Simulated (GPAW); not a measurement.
**A GW chain in GPAW: Li2HN (R3m)**

How does a plane-wave GW calculation on Li2HN (R3m) run from the first input to the gap?

Program: GPAW 26.7.0. Level of theory: LDA and many-body steps on it, plane waves. Results are calculated unless marked as measured.

This is a report of a sequence of runs, with most program output left out.

## Step 1: Set-up

It takes space group R3m (No. 160, trigonal). The conventional cell has a = 3.603 Å, b = 3.603 Å, c = 9.097 Å, α = 90.00°, β = 90.00°, γ = 120.00°. Nearest to Li lie 1 H at 1.76 Å and 3 N at 2.09 Å. Li has 4 N at 2.07 to 2.29 Å and 3 H at 2.08 Å nearest. Nearest to H lie 1 N at 1.03 Å and 4 Li at 1.76 to 2.08 Å. N has 1 H at 1.03 Å and 7 Li at 2.07 to 2.29 Å nearest. Farther neighbours and most contacts between anions are not listed.

The cell and positions are those that the Materials Project relaxed with its own functionals (PBE, PBE+U or r2SCAN), kept fixed.

## Step 2: Ground state

This step: GPAW 26.7.0; DFT, LDA, plane waves, PAW.

The ground-state density comes first.

Input file run.py:

```python
import json
import numpy as np
from gpaw.mpi import world
from ase import Atoms
from gpaw import GPAW, PW, FermiDirac

atoms = Atoms(['Li', 'Li', 'H', 'N'],
    cell=[[1.8015508543, 1.0401258707, 3.0323412269],
      [-1.8015508543, 1.0401258707, 3.0323412269],
      [0.0000000000, -2.0802517414, 3.0323412269]],
    scaled_positions=[[0.2822100000, 0.2822100000, 0.2822100000],
      [0.7472460000, 0.7472460000, 0.7472460000],
      [0.0885170000, 0.0885170000, 0.0885170000],
      [0.9750260000, 0.9750260000, 0.9750260000]],
    pbc=(True, True, True))
calc = GPAW(mode=PW(600),
    xc='LDA',
    kpts={'size': (8, 8, 8), 'gamma': True},
    occupations=FermiDirac(0.001),
    nbands=-8,
    convergence={'density': 1e-6, 'bands': -3},
    maxiter=100,
    txt='gs.txt')
atoms.calc = calc
res = {'energy': atoms.get_potential_energy()}
kpts = calc.get_ibz_k_points()
res['kpts'] = kpts
res['eigenvalues'] = [calc.get_eigenvalues(kpt=k) for k in range(len(kpts))]
res['n_electrons'] = calc.get_number_of_electrons()
calc.write('gs.gpw')

if world.rank == 0:
    with open('result.json', 'w') as f:
        json.dump(res, f, default=lambda x: x.tolist())
```

On the command line:

```bash
$ mpirun -n 4 gpaw python run.py
```

Wall time 8.1 s (4 MPI ranks of Arm Neoverse V1, shared host); peak memory 0.62 GiB; 32 s of CPU time.

This step gave:

| Property | Result |
| --- | --- |
| total energy | -18.45 eV |
| gap | 2.419 eV |
| k of the valence top | 0, 0, 0 |
| k of the conduction bottom | 0, 0, 0 |
| least direct gap | 2.419 eV |

The gap is direct, at Γ.

## Step 3: Bands along the symmetry lines

Levels along a band path, at the cheap level, show where the edges lie and whether the meshes to come will hold them.

Input file run.py:

```python
import json
import numpy as np
from gpaw.mpi import world
from gpaw import GPAW

path = [[0.000000, 0.000000, 0.000000],
    [-0.062500, -0.062500, -0.062500],
    [-0.125000, -0.125000, -0.125000],
    [-0.187500, -0.187500, -0.187500],
    [-0.250000, -0.250000, -0.250000],
    [-0.312500, -0.312500, -0.312500],
    [-0.375000, -0.375000, -0.375000],
    [-0.437500, -0.437500, -0.437500],
    [-0.500000, -0.500000, -0.500000],
    [-0.500000, -0.468138, -0.531862],
    [-0.500000, -0.436276, -0.563724],
    [-0.500000, -0.404414, -0.595586],
    [-0.500000, -0.372552, -0.627448],
    [-0.500000, -0.340690, -0.659310],
    [-0.500000, -0.308828, -0.691172],
    [-0.500000, -0.276966, -0.723034],
    [-0.500000, -0.245104, -0.754896],
    [-0.245104, 0.245104, -0.500000],
    [-0.214466, 0.214466, -0.500000],
    [-0.183828, 0.183828, -0.500000],
    [-0.153190, 0.153190, -0.500000],
    [-0.122552, 0.122552, -0.500000],
    [-0.091914, 0.091914, -0.500000],
    [-0.061276, 0.061276, -0.500000],
    [-0.030638, 0.030638, -0.500000],
    [0.000000, 0.000000, -0.500000],
    [0.000000, 0.000000, -0.437500],
    [0.000000, 0.000000, -0.375000],
    [0.000000, 0.000000, -0.312500],
    [0.000000, 0.000000, -0.250000],
    [0.000000, 0.000000, -0.187500],
    [0.000000, 0.000000, -0.125000],
    [0.000000, 0.000000, -0.062500],
    [0.000000, 0.000000, 0.000000],
    [0.000000, 0.046569, -0.046569],
    [0.000000, 0.093138, -0.093138],
    [0.000000, 0.139707, -0.139707],
    [0.000000, 0.186276, -0.186276],
    [0.000000, 0.232845, -0.232845],
    [0.000000, 0.279414, -0.279414],
    [0.000000, 0.325983, -0.325983],
    [0.000000, 0.372552, -0.372552],
    [-0.372552, 0.000000, -0.627448],
    [-0.388483, 0.000000, -0.611517],
    [-0.404414, 0.000000, -0.595586],
    [-0.420345, 0.000000, -0.579655],
    [-0.436276, 0.000000, -0.563724],
    [-0.452207, 0.000000, -0.547793],
    [-0.468138, 0.000000, -0.531862],
    [-0.484069, 0.000000, -0.515931],
    [-0.500000, 0.000000, -0.500000],
    [-0.437500, 0.000000, -0.437500],
    [-0.375000, 0.000000, -0.375000],
    [-0.312500, 0.000000, -0.312500],
    [-0.250000, 0.000000, -0.250000],
    [-0.187500, 0.000000, -0.187500],
    [-0.125000, 0.000000, -0.125000],
    [-0.062500, 0.000000, -0.062500],
    [0.000000, 0.000000, 0.000000]]
calc = GPAW('gs.gpw').fixed_density(kpts=path,
    symmetry='off',
    nbands=14,
    convergence={'bands': 10},
    txt='bands.txt')
res = {}
kpts = calc.get_ibz_k_points()
res['kpts'] = kpts
res['eigenvalues'] = [calc.get_eigenvalues(kpt=k) for k in range(len(kpts))]
res['n_electrons'] = calc.get_number_of_electrons()

if world.rank == 0:
    with open('result.json', 'w') as f:
        json.dump(res, f, default=lambda x: x.tolist())
```

On the command line:

```bash
$ mpirun -n 4 gpaw python run.py
```

Run time: 6.3 s. Hardware: 4 MPI ranks; peak memory 0.65 GiB.

This step gave:

```
gap                        : 2.419 eV
k of the valence top       : 0, 0, 0
k of the conduction bottom : 0, 0, 0
least direct gap           : 2.419 eV
```

The gap is 2.419 eV, as in the run before at this level.

Electronic bands along the path, in eV, zero at the top of the highest filled band; v1 is the highest filled band, c1 the lowest empty one:

| point | v4 | v3 | v2 | v1 | c1 | c2 | c3 | c4 |
| --- | --- | --- | --- | --- | --- | --- | --- | --- |
| Γ | -14.02 | -3.30 | 0.00 | 0.00 | 2.42 | 6.65 | 8.21 | 8.21 |
| halfway | -13.81 | -4.76 | -0.24 | -0.24 | 3.90 | 7.14 | 8.62 | 8.62 |
| T | -13.56 | -5.91 | -0.44 | -0.44 | 5.57 | 7.19 | 8.34 | 8.34 |
| halfway | -13.55 | -5.58 | -1.10 | -0.89 | 4.95 | 7.44 | 8.70 | 9.42 |
| H2 | -13.58 | -4.77 | -1.96 | -1.51 | 4.49 | 6.72 | 9.34 | 10.07 |
| jump to H0 | -13.58 | -4.77 | -1.96 | -1.51 | 4.49 | 6.72 | 9.34 | 10.07 |
| halfway | -13.66 | -4.23 | -2.36 | -1.09 | 4.72 | 6.06 | 9.24 | 9.87 |
| L | -13.71 | -4.23 | -2.24 | -0.55 | 4.59 | 6.91 | 8.11 | 8.33 |
| halfway | -13.87 | -3.71 | -1.43 | -0.30 | 3.63 | 6.85 | 8.51 | 8.68 |
| Γ | -14.02 | -3.30 | 0.00 | 0.00 | 2.42 | 6.65 | 8.21 | 8.21 |
| halfway | -13.82 | -3.67 | -1.85 | -0.67 | 4.13 | 6.35 | 8.54 | 9.50 |
| S0 | -13.60 | -4.49 | -2.20 | -1.38 | 3.81 | 7.23 | 9.73 | 10.22 |
| jump to S2 | -13.60 | -4.49 | -2.20 | -1.38 | 3.81 | 7.23 | 9.73 | 10.22 |
| halfway | -13.59 | -4.67 | -1.82 | -1.47 | 3.06 | 7.65 | 9.87 | 10.32 |
| F | -13.58 | -4.73 | -1.63 | -1.48 | 2.71 | 7.64 | 10.14 | 10.45 |
| halfway | -13.81 | -4.12 | -1.06 | -0.82 | 3.52 | 6.94 | 8.96 | 9.23 |
| Γ | -14.02 | -3.30 | 0.00 | 0.00 | 2.42 | 6.65 | 8.21 | 8.21 |

## Step 4: Empty states on the mesh, 4×4×4 mesh, 87 bands

The sums over transitions need many empty states on a uniform mesh; this step solves for them.

Input file run.py:

```python
import json
import numpy as np
from gpaw.mpi import world
from gpaw import GPAW

calc = GPAW('gs.gpw').fixed_density(kpts={'size': (4, 4, 4), 'gamma': True},
    parallel={'domain': 1, 'band': 1},
    txt='nscf.txt')
calc.diagonalize_full_hamiltonian(nbands=87)
calc.write('full.gpw', mode='all')
res = {}
kpts = calc.get_ibz_k_points()
res['kpts'] = kpts
res['eigenvalues'] = [calc.get_eigenvalues(kpt=k) for k in range(len(kpts))]
res['n_electrons'] = calc.get_number_of_electrons()

if world.rank == 0:
    with open('result.json', 'w') as f:
        json.dump(res, f, default=lambda x: x.tolist())
```

On the command line:

```bash
$ mpirun -n 4 gpaw python run.py
```

Elapsed: 10 s, on 4 MPI ranks; peak memory 1.1 GiB.

Numbers from this step:

| Property | Result |
| --- | --- |
| gap | 2.419 eV |
| k of the valence top | 0, 0, 0 |
| k of the conduction bottom | 0, 0, 0 |
| least direct gap | 2.419 eV |
| k points computed | 13 |
| lowest point of the top converged band, above the valence top | 93.1748 eV |

On this mesh the gap is 2.419 eV.

## Step 5: Screening and self-energy, 4×4×4 mesh, 77 bands, screening to 100 eV

G0W0 replaces the xc potential by the self-energy, built once from these orbitals. Only a window of levels is corrected, while the sums run over the empty bands that the input names.

This step: G0W0 on LDA, plane waves, PAW.

Input file run.py:

```python
import json
import numpy as np
from gpaw.mpi import world
from gpaw.response.g0w0 import G0W0

gw = G0W0('full.gpw',
    filename='gw',
    kpts=[0],
    bands=(2, 6),
    ecut=100,
    nbands=77,
    integrate_gamma='WS',
    ppa=True)
gw.calculate()
res = {mode: {k: v for k, v in r.items() if k != 'sigma_eskwn'}
       for mode, r in gw.all_results.items()}

if world.rank == 0:
    with open('result.json', 'w') as f:
        json.dump(res, f, default=lambda x: x.tolist())
```

On the command line:

```bash
$ mpirun -n 4 gpaw python run.py
```

Elapsed: 18 s, on 4 MPI ranks; peak memory 0.87 GiB.

This step gave:

| Item | Value |
| --- | --- |
| G0W0 gap on the points computed | 4.075 eV |
| least direct G0W0 gap on the computed points | 4.075 eV |
| Z at the valence top | 0.7722 |
| Z at the conduction bottom | 0.8194 |
| starting gap on the mesh | 2.419 eV |
| k of the valence top | 0, 0, 0 |
| k of the conduction bottom | 0, 0, 0 |

The gap on the mesh goes from 2.42 eV to 4.07 eV, a correction of +1.66 eV.

Limits: finite bands, cutoff and mesh; coarse k mesh. v1 is the top filled band, c1 the lowest empty one. The levels before and after the correction (eV, zero at the valence-band top of each column):

|  | conduction bottom | valence top |
| --- | --- | --- |
| Kohn-Sham | 2.42 | 0.00 |
| G0W0 | 4.07 | 0.00 |

|  | level | energy (eV) |
| --- | --- | --- |
| Kohn-Sham | Γ v2-v1 | 0.000 |
| Kohn-Sham | Γ c1 | 2.419 |
| Kohn-Sham | Γ c2 | 6.646 |
| G0W0 | Γ v2-v1 | 0.000 |
| G0W0 | Γ c1 | 4.075 |
| G0W0 | Γ c2 | 8.672 |

## Step 6: Where the time went

Times are wall times on 4 MPI ranks of Arm Neoverse V1, shared host, good to a factor of about two.

| step | time | share | memory (GiB) |
| --- | --- | --- | --- |
| ground state | 8.1 s | 19 % | 0.62 |
| bands along the symmetry lines | 6.3 s | 15 % | 0.65 |
| empty states on the mesh | 10 s | 24 % | 1.1 |
| screening and self-energy | 18 s | 42 % | 0.87 |

## Step 7: Summary of results

| Property | Result |
| --- | --- |
| LDA gap | 2.42 eV, direct |
| G0W0 gap on the mesh | 4.07 eV |
| GW settings | 4×4×4 mesh, 77 bands, screening to 100 eV, Godby-Needs plasmon pole |
| known limits | not at the basis limit; coarse k mesh |

In words: G0W0 moves the gap on the mesh from 2.42 eV to 4.07 eV (+1.66 eV), with Z of 0.77 and 0.82 at the edges. Only 1 of the mesh's irreducible points was corrected, so a valley elsewhere could overtake. The dearest step here is «screening and self-energy». Bands and cutoff are finite, so the gap is not at the basis limit. The miss can reach some tenths of an eV and take either sign; the mesh is an error of its own. These stock PAW sets were not made for GW. In the G0W0 run levels were corrected at 1 k point alone, so a gap called «on the mesh» is the least over those, and an edge elsewhere would be missed. The 4×4×4 mesh is coarse for this cell, which bears on the long-range parts of exchange and screening.

[Paths, hosts, dates, memory and timing lines, banners, echoed tables and standing remarks are left out of the program output.]

[Logs are printed without paths, hosts, clocks, repeated set-up lines and the standing remarks that a program may print on its own settings, such as how far it seeks lower states.]

[Runs of the session that timed out or met a known fault of the program may be left out.]

[Hosts, paths, dates, database ids (printed as entryN), source tags and the programs' standing remarks are cut or masked in the printed files.]
